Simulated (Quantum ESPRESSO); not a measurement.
# Collinear magnetic orders of AlFe3 with Quantum ESPRESSO

Does AlFe3 prefer parallel or opposed moments, or none?

Program: Quantum ESPRESSO 7.5. Level of theory: PBE; plane waves with GBRV 1.5 PBE potentials, no spin-orbit coupling. Results are calculated unless marked as measured.

### Step 1. The structure

It takes space group Fm-3m (No. 225, cubic). Conventional cell: a = 5.774 Å, b = 5.774 Å, c = 5.774 Å, α = 90.00°, β = 90.00°, γ = 90.00°. Al has 8 Fe at 2.50 Å nearest. Nearest to Fe lie 8 Fe at 2.50 Å. Nearest to Fe lie 4 Al at 2.50 Å and 4 Fe at 2.50 Å. Farther neighbours are not listed.

The cell comes from Materials Project 2023-11-01, a database of computed structures, and need not be the stable phase.

### Step 2. Run 1, typed as ferro +++

The signs are those of the starting moments on the seeded atoms, the atoms that are given a moment.

pw.in

```
&CONTROL
  calculation = 'scf'
  prefix = 'pwscf'
  outdir = './tmp'
  pseudo_dir = './pseudo'
  disk_io = 'nowf'
/
&SYSTEM
  ibrav = 0
  nat = 4
  ntyp = 2
  ecutwfc = 40
  ecutrho = 280
  nbnd = 39
  occupations = 'smearing'
  smearing = 'fd'
  degauss = 0.00367493
  nspin = 2
  starting_magnetization(1) = 0
  starting_magnetization(2) = 0.175
/
&ELECTRONS
  conv_thr = 8d-09
  electron_maxstep = 150
  mixing_beta = 0.3
/
ATOMIC_SPECIES
Al     26.9815 al_pbe_v1.uspp.F.UPF
Fe     55.8450 fe_pbe_v1.5.uspp.F.UPF
CELL_PARAMETERS angstrom
   0.0000000000    2.8871421494    2.8871421494
   2.8871421494    0.0000000000    2.8871421494
   2.8871421494    2.8871421494    0.0000000000
ATOMIC_POSITIONS crystal
Al      0.0000000000    0.0000000000    0.0000000000
Fe      0.5000000000    0.5000000000    0.5000000000
Fe      0.2500000000    0.2500000000    0.2500000000
Fe      0.7500000000    0.7500000000    0.7500000000
K_POINTS automatic
8 8 8 0 0 0
```

Started as:

```bash
$ OMP_NUM_THREADS=1 mpirun -n 2 pw.x -nk 2 -in pw.in > pw.out
```

The program printed:

```text
Program PWSCF v.7.5 starts

     Message from routine setup:
     using ibrav=0 with symmetry is DISCOURAGED, use correct ibrav instead

     K-points division:     npool     =       2
     Subspace diagonalization in iterative solution of the eigenvalue problem:

     G-vector sticks info
     --------------------
     sticks:   dense  smooth     PW     G-vecs:    dense   smooth      PW
     Sum        1159     649    199                25821    11017    1917

     Using Slab Decomposition

     bravais-lattice index     =            0
     lattice parameter (alat)  =       7.7158  a.u.
     unit-cell volume          =     324.8113 (a.u.)^3
     number of atoms/cell      =            4
     number of atomic types    =            2
     number of electrons       =        51.00
     number of Kohn-Sham states=           39
     kinetic-energy cutoff     =      40.0000  Ry
     charge density cutoff     =     280.0000  Ry
     scf convergence threshold =      8.0E-09
     mixing beta               =       0.3000
     number of iterations used =            8  plain     mixing
     Exchange-correlation=  SLA  PW   PBX  PBC
                           (   1   4   3   4   0   0   0)

     celldm(1)=   7.715819  celldm(2)=   0.000000  celldm(3)=   0.000000
     celldm(4)=   0.000000  celldm(5)=   0.000000  celldm(6)=   0.000000

     crystal axes: (cart. coord. in units of alat)
               a(1) = (   0.000000   0.707107   0.707107 )
               a(2) = (   0.707107   0.000000   0.707107 )
               a(3) = (   0.707107   0.707107   0.000000 )

     reciprocal axes: (cart. coord. in units 2 pi/alat)
               b(1) = ( -0.707107  0.707107  0.707107 )
               b(2) = (  0.707107 -0.707107  0.707107 )
               b(3) = (  0.707107  0.707107 -0.707107 )

     PseudoPot. # 1 for Al read from file:
     al_pbe_v1.uspp.F.UPF
     Pseudo is Ultrasoft + core correction, Zval =  3.0
     Generated by new atomic code, or converted to UPF format
     Using radial grid of  893 points,  3 beta functions with:
                l(1) =   0
                l(2) =   1
                l(3) =   2
     Q(r) pseudized with  8 coefficients,  rinner =    0.900   0.900   0.900
                                                       0.900   0.900

     PseudoPot. # 2 for Fe read from file:
     fe_pbe_v1.5.uspp.F.UPF
     Pseudo is Ultrasoft + core correction, Zval = 16.0
     Generated by new atomic code, or converted to UPF format
     Using radial grid of  861 points,  6 beta functions with:
                l(1) =   0
                l(2) =   0
                l(3) =   1
                l(4) =   1
                l(5) =   2
                l(6) =   2
     Q(r) pseudized with  8 coefficients,  rinner =    1.000   1.000   1.000
                                                       1.000   1.000

     atomic species   valence    mass     pseudopotential
     Al                3.00    26.98150     Al( 1.00)
     Fe               16.00    55.84500     Fe( 1.00)

     Starting magnetic structure
     atomic species   magnetization
     Al              0.000
     Fe              0.175

     48 Sym. Ops., with inversion, found

   Cartesian axes

     site n.     atom                  positions (alat units)
         1        Al     tau(   1) = (   0.0000000   0.0000000   0.0000000  )
         2        Fe     tau(   2) = (   0.7071068   0.7071068   0.7071068  )
         3        Fe     tau(   3) = (   0.3535534   0.3535534   0.3535534  )
         4        Fe     tau(   4) = (   1.0606602   1.0606602   1.0606602  )

     number of k points=    29  Fermi-Dirac smearing, width (Ry)=  0.0037
                       cart. coord. in units 2pi/alat
        k(    1) = (   0.0000000   0.0000000   0.0000000), wk =   0.0019531
        k(    2) = (   0.0883883   0.0883883  -0.0883883), wk =   0.0156250
        k(    3) = (   0.1767767   0.1767767  -0.1767767), wk =   0.0156250
        k(    4) = (   0.2651650   0.2651650  -0.2651650), wk =   0.0156250
        k(    5) = (  -0.3535534  -0.3535534   0.3535534), wk =   0.0078125
        [... 24 further k-points ...]

     Dense  grid:    25821 G-vectors     FFT dimensions: (  45,  45,  45)

     Smooth grid:    11017 G-vectors     FFT dimensions: (  32,  32,  32)

     Check: negative core charge=   -0.000046
     Generating pointlists ...
     new r_m :   0.2526 (alat units)  1.9490 (a.u.) for type    1
     new r_m :   0.2526 (alat units)  1.9490 (a.u.) for type    2

     Initial potential from superposition of free atoms

     starting charge      47.9975, renormalised to      51.0000
     Starting wfcs are   43 randomized atomic wfcs

     Self-consistent Calculation

     iteration #  1     ecut=    40.00 Ry     beta= 0.30
     Davidson diagonalization with overlap
     ethr =  1.00E-02,  avg # of iterations =  4.5

     total energy              =    -755.49254677 Ry
     estimated scf accuracy    <       8.92271498 Ry

     total magnetization       =     4.88 Bohr mag/cell
     absolute magnetization    =     5.12 Bohr mag/cell

     iteration #  2     ecut=    40.00 Ry     beta= 0.30
     Davidson diagonalization with overlap
     ethr =  1.00E-02,  avg # of iterations =  2.3

     total energy              =    -757.51444873 Ry
     estimated scf accuracy    <       1.86284664 Ry

     total magnetization       =     6.09 Bohr mag/cell
     absolute magnetization    =     6.49 Bohr mag/cell

     iteration #  3     ecut=    40.00 Ry     beta= 0.30
     Davidson diagonalization with overlap
     ethr =  3.65E-03,  avg # of iterations =  1.2

     total energy              =    -757.75805338 Ry
     estimated scf accuracy    <       0.56927626 Ry

     total magnetization       =     5.97 Bohr mag/cell
     absolute magnetization    =     6.46 Bohr mag/cell

     [... further iterations left out ...]

     iteration # 11     ecut=    40.00 Ry     beta= 0.30
     Davidson diagonalization with overlap
     ethr =  6.17E-09,  avg # of iterations =  1.2

     total energy              =    -757.80252066 Ry
     estimated scf accuracy    <       0.00000061 Ry

     total magnetization       =     6.15 Bohr mag/cell
     absolute magnetization    =     6.86 Bohr mag/cell

     iteration # 12     ecut=    40.00 Ry     beta= 0.30
     Davidson diagonalization with overlap
     ethr =  1.20E-09,  avg # of iterations =  2.0

     total energy              =    -757.80252170 Ry
     estimated scf accuracy    <       0.00000041 Ry

     total magnetization       =     6.15 Bohr mag/cell
     absolute magnetization    =     6.86 Bohr mag/cell

     iteration # 13     ecut=    40.00 Ry     beta= 0.30
     Davidson diagonalization with overlap
     ethr =  7.95E-10,  avg # of iterations =  1.0

     total energy              =    -757.80252175 Ry
     estimated scf accuracy    <       0.00000004 Ry

     total magnetization       =     6.15 Bohr mag/cell
     absolute magnetization    =     6.86 Bohr mag/cell

     iteration # 14     ecut=    40.00 Ry     beta= 0.30
     Davidson diagonalization with overlap
     ethr =  8.37E-11,  avg # of iterations =  2.0

     Magnetic moment per site  (integrated on atomic sphere of radius R)
     atom   1 (R=0.253)  charge=  1.2978  magn= -0.0919
     atom   2 (R=0.253)  charge= 14.4568  magn=  2.4531
     atom   3 (R=0.253)  charge= 14.5059  magn=  2.0027
     atom   4 (R=0.253)  charge= 14.5059  magn=  2.0027

     End of self-consistent calculation

     [... lines left out ...]
     the Fermi energy is    15.5294 ev

!    total energy              =    -757.80252180 Ry
     estimated scf accuracy    <          1.4E-09 Ry
     smearing contrib. (-TS)   =      -0.00230987 Ry
     internal energy E=F+TS    =    -757.80021193 Ry

     The total energy is F=E-TS. E is the sum of the following terms:
     one-electron contribution =    -431.37335828 Ry
     hartree contribution      =     242.20122647 Ry
     xc contribution           =     -92.06674355 Ry
     ewald contribution        =    -476.56133657 Ry

     total magnetization       =     6.15 Bohr mag/cell
     absolute magnetization    =     6.86 Bohr mag/cell

     convergence has been achieved in  14 iterations

=------------------------------------------------------------------------------=
   JOB DONE.
=------------------------------------------------------------------------------=
```

Run time: 20 s. Hardware: 2 MPI ranks of AMD EPYC 9R45, shared host; peak memory 0.23 GiB.

Spin moment in the atom's sphere by atom:

```
atom  spin moment in the atom's sphere (μB)
 Al1                                  -0.09
 Fe2                                   2.45
 Fe3                                   2.00
 Fe4                                   2.00
```

Read from the output:

```
smearing term TS       : 0.03143 eV
magnetization          : 6.145 μB
absolute magnetization : 6.855 μB
final state            : ferromagnetic
```

### Step 3. Run 2 (antiferro q=(0,0,1/2) +−+−−+)

The cell is doubled to 8 atoms to hold this order. The wavevector q is in fractions of the reciprocal vectors of the crystal's primitive cell, as the cells of these inputs are built from it; moments change sign between cells as cos(2π q·R).

pw.in

```
&CONTROL
  calculation = 'scf'
  prefix = 'pwscf'
  outdir = './tmp'
  pseudo_dir = './pseudo'
  disk_io = 'nowf'
/
&SYSTEM
  ibrav = 0
  nat = 8
  ntyp = 3
  ecutwfc = 40
  ecutrho = 280
  nbnd = 65
  occupations = 'smearing'
  smearing = 'fd'
  degauss = 0.00367493
  nspin = 2
  starting_magnetization(1) = 0
  starting_magnetization(2) = 0.175
  starting_magnetization(3) = -0.175
/
&ELECTRONS
  conv_thr = 1.6d-08
  electron_maxstep = 150
  mixing_beta = 0.3
/
ATOMIC_SPECIES
Al     26.9815 al_pbe_v1.uspp.F.UPF
Fe1    55.8450 fe_pbe_v1.5.uspp.F.UPF
Fe2    55.8450 fe_pbe_v1.5.uspp.F.UPF
CELL_PARAMETERS angstrom
   0.0000000000    2.8871421494    2.8871421494
   2.8871421494    0.0000000000    2.8871421494
   5.7742842988    5.7742842988    0.0000000000
ATOMIC_POSITIONS crystal
Al      0.0000000000    0.0000000000    0.0000000000
Al      0.0000000000    0.0000000000    0.5000000000
Fe1     0.5000000000    0.5000000000    0.2500000000
Fe2     0.5000000000    0.5000000000    0.7500000000
Fe1     0.2500000000    0.2500000000    0.1250000000
Fe2     0.2500000000    0.2500000000    0.6250000000
Fe2     0.7500000000    0.7500000000    0.3750000000
Fe1     0.7500000000    0.7500000000    0.8750000000
K_POINTS automatic
8 8 4 0 0 0
```

The program printed:

```text
     [... lines left out ...]
Program PWSCF v.7.5 starts
     [... lines left out ...]
     number of atoms/cell      =            8
     [... lines left out ...]
     number of electrons       =       102.00
     number of Kohn-Sham states=           65
     kinetic-energy cutoff     =      40.0000  Ry
     charge density cutoff     =     280.0000  Ry
     scf convergence threshold =      1.6E-08
     [... lines left out ...]
      6 Sym. Ops. (no inversion) found
     [... lines left out ...]
     number of k points=    35  Fermi-Dirac smearing, width (Ry)=  0.0037
     [... lines left out ...]
     iteration # 95     ecut=    40.00 Ry     beta= 0.30
     [... lines left out ...]
[key lines of the parts left out:]
total energy              =   -1515.55002345 Ry
total magnetization       =     0.00 Bohr mag/cell
```

Run time: 13 min. Hardware: 2 MPI ranks; peak memory 0.59 GiB.

Residual by cycle:

cycle, log10 residual and a bar from the least value:
```
        1        2.4 ##############################
        9        0.3 ###################
       18       -2.6 ####
       26       -3.4 
       35       -2.2 ######
       43       -2.5 #####
       52       -1.9 ########
       60       -3.0 ##
       69       -2.5 #####
       77       -2.3 ######
       86       -2.3 ######
       94       -2.8 ###
```

The run was cut off at its time limit.

After 94 cycles the residual stands at 0.0017.

### Step 4. Run 3, typed as antiferro q=(0,1/2,1/2) +−+−+−

The cell is doubled to 8 atoms to hold this order.

pw.in

```
&CONTROL
  calculation = 'scf'
  prefix = 'pwscf'
  outdir = './tmp'
  pseudo_dir = './pseudo'
  disk_io = 'nowf'
/
&SYSTEM
  ibrav = 0
  nat = 8
  ntyp = 3
  ecutwfc = 40
  ecutrho = 280
  nbnd = 65
  occupations = 'smearing'
  smearing = 'fd'
  degauss = 0.00367493
  nspin = 2
  starting_magnetization(1) = 0
  starting_magnetization(2) = 0.175
  starting_magnetization(3) = -0.175
/
&ELECTRONS
  conv_thr = 1.6d-08
  electron_maxstep = 150
  mixing_beta = 0.3
/
ATOMIC_SPECIES
Al     26.9815 al_pbe_v1.uspp.F.UPF
Fe1    55.8450 fe_pbe_v1.5.uspp.F.UPF
Fe2    55.8450 fe_pbe_v1.5.uspp.F.UPF
CELL_PARAMETERS angstrom
   0.0000000000    2.8871421494    2.8871421494
   5.7742842988    0.0000000000    5.7742842988
   5.7742842988    2.8871421494    2.8871421494
ATOMIC_POSITIONS crystal
Al      0.0000000000    0.0000000000    0.0000000000
Al      0.0000000000    0.5000000000    0.0000000000
Fe1     0.5000000000    0.0000000000    0.5000000000
Fe2     0.5000000000    0.5000000000    0.5000000000
Fe1     0.2500000000    0.0000000000    0.2500000000
Fe2     0.2500000000    0.5000000000    0.2500000000
Fe1     0.7500000000    0.0000000000    0.7500000000
Fe2     0.7500000000    0.5000000000    0.7500000000
K_POINTS automatic
8 4 8 0 0 0
```

The program printed:

```text
     [... lines left out ...]
Program PWSCF v.7.5 starts
     [... lines left out ...]
     number of atoms/cell      =            8
     [... lines left out ...]
     number of electrons       =       102.00
     number of Kohn-Sham states=           65
     kinetic-energy cutoff     =      40.0000  Ry
     charge density cutoff     =     280.0000  Ry
     scf convergence threshold =      1.6E-08
     [... lines left out ...]
      8 Sym. Ops., with inversion, found
     [... lines left out ...]
     number of k points=    63  Fermi-Dirac smearing, width (Ry)=  0.0037
     [... lines left out ...]
     iteration # 23     ecut=    40.00 Ry     beta= 0.30
     [... lines left out ...]
     Magnetic moment per site  (integrated on atomic sphere of radius R)
     atom   1 (R=0.253)  charge=  1.3040  magn=  0.0069
     atom   2 (R=0.253)  charge=  1.3040  magn= -0.0069
     atom   3 (R=0.253)  charge= 14.4109  magn=  2.4605
     atom   4 (R=0.253)  charge= 14.4109  magn= -2.4604
     atom   5 (R=0.253)  charge= 14.5195  magn=  1.3410
     atom   6 (R=0.253)  charge= 14.5196  magn= -1.3399
     atom   7 (R=0.253)  charge= 14.5195  magn=  1.3410
     atom   8 (R=0.253)  charge= 14.5196  magn= -1.3399
     [... lines left out ...]
     the Fermi energy is    15.5609 ev
!    total energy              =   -1515.53788587 Ry
     estimated scf accuracy    <          7.5E-09 Ry
     smearing contrib. (-TS)   =      -0.00574093 Ry
     [... lines left out ...]
     total magnetization       =     0.00 Bohr mag/cell
     absolute magnetization    =    10.79 Bohr mag/cell
     convergence has been achieved in  23 iterations
```

It took 6.7 min on 2 MPI ranks; peak memory 0.75 GiB.

Spin moment in the atom's sphere by atom:

```
atom  spin moment in the atom's sphere (μB)
 Al1                                   0.01
 Al2                                  -0.01
 Fe3                                   2.46
 Fe4                                  -2.46
 Fe5                                   1.34
 Fe6                                  -1.34
 Fe7                                   1.34
 Fe8                                  -1.34
```

This step gave:

| Property | Result |
| --- | --- |
| smearing term TS | 0.07811 eV |
| magnetization | 0 μB |
| absolute magnetization | 10.79 μB |
| final state | antiferromagnetic |

### Step 5. Run 4 (antiferro q=(0,0,1/2) +−−+−+)

This order needs a doubled cell of 8 atoms.

pw.in

```
&CONTROL
  calculation = 'scf'
  prefix = 'pwscf'
  outdir = './tmp'
  pseudo_dir = './pseudo'
  disk_io = 'nowf'
/
&SYSTEM
  ibrav = 0
  nat = 8
  ntyp = 3
  ecutwfc = 40
  ecutrho = 280
  nbnd = 65
  occupations = 'smearing'
  smearing = 'fd'
  degauss = 0.00367493
  nspin = 2
  starting_magnetization(1) = 0
  starting_magnetization(2) = 0.175
  starting_magnetization(3) = -0.175
/
&ELECTRONS
  conv_thr = 1.6d-08
  electron_maxstep = 150
  mixing_beta = 0.3
/
ATOMIC_SPECIES
Al     26.9815 al_pbe_v1.uspp.F.UPF
Fe1    55.8450 fe_pbe_v1.5.uspp.F.UPF
Fe2    55.8450 fe_pbe_v1.5.uspp.F.UPF
CELL_PARAMETERS angstrom
   0.0000000000    2.8871421494    2.8871421494
   2.8871421494    0.0000000000    2.8871421494
   5.7742842988    5.7742842988    0.0000000000
ATOMIC_POSITIONS crystal
Al      0.0000000000    0.0000000000    0.0000000000
Al      0.0000000000    0.0000000000    0.5000000000
Fe1     0.5000000000    0.5000000000    0.2500000000
Fe2     0.5000000000    0.5000000000    0.7500000000
Fe2     0.2500000000    0.2500000000    0.1250000000
Fe1     0.2500000000    0.2500000000    0.6250000000
Fe2     0.7500000000    0.7500000000    0.3750000000
Fe1     0.7500000000    0.7500000000    0.8750000000
K_POINTS automatic
8 8 4 0 0 0
```

The program printed:

```text
     [... lines left out ...]
Program PWSCF v.7.5 starts
     [... lines left out ...]
     number of atoms/cell      =            8
     [... lines left out ...]
     number of electrons       =       102.00
     number of Kohn-Sham states=           65
     kinetic-energy cutoff     =      40.0000  Ry
     charge density cutoff     =     280.0000  Ry
     scf convergence threshold =      1.6E-08
     [... lines left out ...]
     12 Sym. Ops., with inversion, found ( 6 have fractional translation)
     [... lines left out ...]
     number of k points=    35  Fermi-Dirac smearing, width (Ry)=  0.0037
     [... lines left out ...]
     iteration #150     ecut=    40.00 Ry     beta= 0.30
     [... lines left out ...]
     estimated scf accuracy    <       0.06801553 Ry
     total magnetization       =    -0.05 Bohr mag/cell
     absolute magnetization    =     6.58 Bohr mag/cell
     [... lines left out ...]
     convergence NOT achieved after 150 iterations: stopping
[key lines of the parts left out:]
total energy              =   -1515.54442489 Ry
```

Run time: 21 min. Hardware: 2 MPI ranks; peak memory 0.59 GiB.

Residual by cycle:

cycle, log10 residual and a bar from the least value:
```
        1        2.4 ##############################
       15       -0.7 
       28       -0.6 ##
       42        0.2 #########
       55        1.1 #################
       69        0.2 #########
       82        0.3 ##########
       96        0.2 #########
      109        0.0 #######
      123        1.3 ###################
      136        0.4 ###########
      150        0.0 #######
```

The run stopped without converging, so none of its numbers is a property of the system.

After 150 cycles the residual stands at 0.93, against 1.4 at cycle 76 and a least value of 0.055. The cap of 150 cycles in the input ended the loop.

(Part 1 of 2 ends here.)

[Logs and program files are shortened in this print: banners, set-up blocks, solver, clock and traceback lines can be left out without a mark of their own.]

[Logs are printed without paths, hosts, clocks, repeated set-up lines and the standing remarks that a program may print on its own settings, such as how far it seeks lower states.]

[Hosts, paths, dates, database ids (printed as entryN), source tags and the programs' standing remarks are cut or masked in the printed files.]

[Where a cell is said to come from a database of computed structures, the database is the Materials Project.]
